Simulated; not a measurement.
## MgTe: optical spectrum from first principles: ground state and bands

DFT, PBE, plane-wave PAW, default files, scalar-relativistic, ground state.

The self-consistent density comes first; it also tells whether there is a gap, which decides the occupations and the need for a Drude term.

input.yaml

```yaml
crystal:
  lattice:
    - [4.52, 0.0, 0.0]
    - [-2.26, 3.9144348251, 0.0]
    - [0.0, 0.0, 7.33]
  atoms:
    - { symbol: Te, position: [0.6666666667, 0.3333333333, 0.885] }
    - { symbol: Te, position: [0.3333333333, 0.6666666667, 0.385] }
    - { symbol: Mg, position: [0.6666666667, 0.3333333333, 0.5] }
    - { symbol: Mg, position: [0.3333333333, 0.6666666667, 0.0] }
kpoints:
  mp_grid: { grid: [6, 6, 3] }
  band_path:
    path:
      - [[0.0, 0.0, 0.0], [0.5, 0.0, 0.0], [0.33333333, 0.33333333, 0.0], [0.0, 0.0, 0.0], [0.0, 0.0, 0.5], [0.5, 0.0, 0.5], [0.33333333, 0.33333333, 0.5], [0.0, 0.0, 0.5]]
      - [[0.5, 0.0, 0.5], [0.5, 0.0, 0.0]]
      - [[0.33333333, 0.33333333, 0.0], [0.33333333, 0.33333333, 0.5]]
    npoints: 6
scf:
  occupations: { method: fermi_dirac, width: 0.05 }
  n_extra_bands: 8
hamiltonian:
  xc: pbe
  pseudopotentials: { kind: paw }
output:
  forces: true
  stress: true
  populations: true
  write_bands: true
  write_density: true
  write_potential: true
  elf: true
  volumetric_format: npy
```

Command:

```bash
> dft run input.yaml --threads 4 --pin off --max-ram 8192MiB --backend cpu --events-out ev --progress --plain --runs-dir out
```

Before running it: what should come out for the electronic bands?

The 52 valence electrons fill 26 bands exactly, which allows a gap.

Valence density in the ac plane at fractional y = 0.333, with atoms of Te and Mg within 0.2 Å of it. It is the smooth field of the valence electrons, not physical close to the nuclei.

Electrostatic potential energy in the ac plane at fractional y = 0.333, with atoms of Te and Mg within 0.2 Å of it. With pseudopotentials it is smooth inside the atoms' cores, unlike the true potential.

Read-outs, printed or worked out from the files:

- gap on the k-mesh: 2.561 eV
- volume: 129.7 Å³
- gap on the path: 2.561 eV
- least direct gap on the path: 2.561 eV

The electronic bands at the labelled points (eV, zero at the Fermi level; v1 is the highest filled band, c1 the lowest empty one):

```csv
point,v4,v3,v2,v1,c1,c2,c3,c4
Γ,-1.94,-1.44,-1.44,-1.29,1.27,1.62,3.93,3.93
halfway,-3.04,-2.38,-1.67,-1.62,2.27,2.58,3.69,4.29
M,-3.38,-2.71,-2.37,-1.90,1.74,2.54,2.99,4.22
halfway,-3.37,-3.10,-2.47,-2.40,2.49,2.79,3.56,4.40
K,-3.88,-2.87,-2.80,-2.80,2.18,4.52,4.52,4.79
halfway,-3.41,-2.58,-1.97,-1.73,3.06,3.11,3.40,3.58
Γ,-1.94,-1.44,-1.44,-1.29,1.27,1.62,3.93,3.93
halfway,-1.88,-1.88,-1.52,-1.52,1.79,1.97,3.96,3.96
A,-1.71,-1.71,-1.71,-1.71,2.17,2.17,4.17,4.17
halfway,-2.40,-2.40,-2.06,-2.06,2.51,2.51,3.70,3.70
L,-2.35,-2.35,-2.26,-2.26,1.89,1.89,2.87,2.87
halfway,-2.99,-2.99,-2.06,-2.06,2.35,2.35,3.44,3.44
H,-3.45,-3.45,-1.98,-1.98,2.57,2.57,3.83,3.83
halfway,-2.49,-2.49,-2.21,-2.21,2.88,2.88,3.74,3.74
A,-1.71,-1.71,-1.71,-1.71,2.17,2.17,4.17,4.17
jump to L,-2.35,-2.35,-2.26,-2.26,1.89,1.89,2.87,2.87
halfway,-2.96,-2.61,-2.13,-2.04,1.81,1.90,3.42,3.71
M,-3.38,-2.71,-2.37,-1.90,1.74,2.54,2.99,4.22
jump to K,-3.88,-2.87,-2.80,-2.80,2.18,4.52,4.52,4.79
halfway,-3.77,-3.06,-2.38,-2.38,2.67,3.31,3.31,4.70
H,-3.45,-3.45,-1.98,-1.98,2.57,2.57,3.83,3.83
```

Values in e/Å³, 22 rows by 14 columns, each cell a mean:
```
 0  0  0  0  0  0  0  1  3  5  3  1  1  0
 0  0  0  0  0  0  1  2  8 12 10  3  1  0
 0  0  0  0  0  0  1  3  9 15 12  4  1  0
 0  0  0  0  0  0  0  1  5  8  6  2  1  0
 0  0  0  0  0  0  0  1  1  2  1  1  0  0
 0  0  0  0  0  0  0  0  0  1  1  0  0  0
 0  0  0  0  0  0  0  0  0  0  0  0  0  0
 0  0  0  0  0  0  0  0  0  0  0  0  0  0
 0  0  0  0  0  0  0  0  0  1  0  0  0  0
 0  0  0  0  0  0  0  0  4  9  6  1  0  0
 0  0  0  0  0  0  0  1 10 24 16  2  0  0
 0  0  0  0  0  0  0  1  7 16 10  1  0  0
 0  0  0  0  0  0  0  0  1  2  1  0  0  0
 0  0  0  0  0  0  0  0  0  0  0  0  0  0
 0  0  0  0  0  0  0  0  0  0  0  0  0  0
 0  0  0  0  0  0  0  0  0  0  0  0  0  0
 0  0  0  0  0  0  0  0  0  0  0  0  0  0
 0  0  0  0  0  0  0  0  0  0  0  0  0  0
 0  0  0  0  0  0  0  0  0  0  0  0  0  0
 0  0  0  0  0  0  0  0  0  0  0  0  0  0
 0  0  0  0  0  0  0  0  0  0  0  0  0  0
 0  0  0  0  0  0  0  0  1  1  1  0  0  0
```
Atoms in or near the plane, at fractional coordinates: Te at (0.67, 0.88), Mg at (0.67, 0.50).

Values in eV, 22 rows by 14 columns, each cell a mean:
```
  6   6   6   6   6   5  -2 -11  -2   5   2 -11  -5   4
  6   7   7   7   7   4  -7  -6  13  14  14   0  -9   2
  7   8   8   8   7   4  -8  -4  14  14  14   4 -10   1
  8   9   9   9   8   6  -4 -10   7  14  10  -7  -8   4
  9   9   9   9   9   7   2  -7 -10  -7  -9  -9   0   6
  9   9  10  10   9   8   6   3  -2  -5  -4   2   6   8
  9  10  10  10   9   9   8   6   5   4   4   6   7   8
  9   9  10   9   9   8   7   5   2   1   2   4   6   8
  8   9   9   9   9   7   4   0  -7 -12  -9  -2   3   6
  8   8   9   9   8   6   1  -9 -29 -33 -31 -14   0   5
  7   8   8   8   7   5   0 -16 -34 -34 -33 -24  -3   4
  6   6   6   6   6   5   0 -13 -33 -33 -33 -20  -2   4
  6   5   5   5   6   6   3  -3 -16 -24 -20  -6   2   5
  6   5   4   5   6   7   6   3   0  -2  -1   2   5   7
  7   6   5   6   7   8   7   6   5   4   5   6   7   8
  8   8   7   7   8   9   9   8   8   7   8   8   9   9
  9   9   8   9   9   9   9   9   9   9   9   9   9   9
  9   9   9   9   9   9   9   9   9   9   9   9   9   9
  9   8   8   8   9   9   9   9   9   9   9   9   9   9
  8   7   7   7   8   8   9   8   8   8   8   8   9   9
  7   6   6   6   7   8   7   6   3   2   3   5   7   8
  7   6   5   5   6   7   5  -1  -9 -12 -11  -4   3   6
```
Atoms in or near the plane, at fractional coordinates: Te at (0.67, 0.88), Mg at (0.67, 0.50).

Run time: 4.8 s on 4 threads of AMD EPYC 7R43 (Zen 3), shared host (SCF and bands, PBE, MgTe, 4 atoms, k-mesh 6×6×3, cutoff 420 eV).

[Logs are printed without paths, hosts, clocks, repeated set-up lines and the standing remarks that a program may print on its own settings, such as how far it seeks lower states.]

[Hosts, paths, dates, database ids (printed as entryN), source tags and the programs' standing remarks are cut or masked in the printed files.]
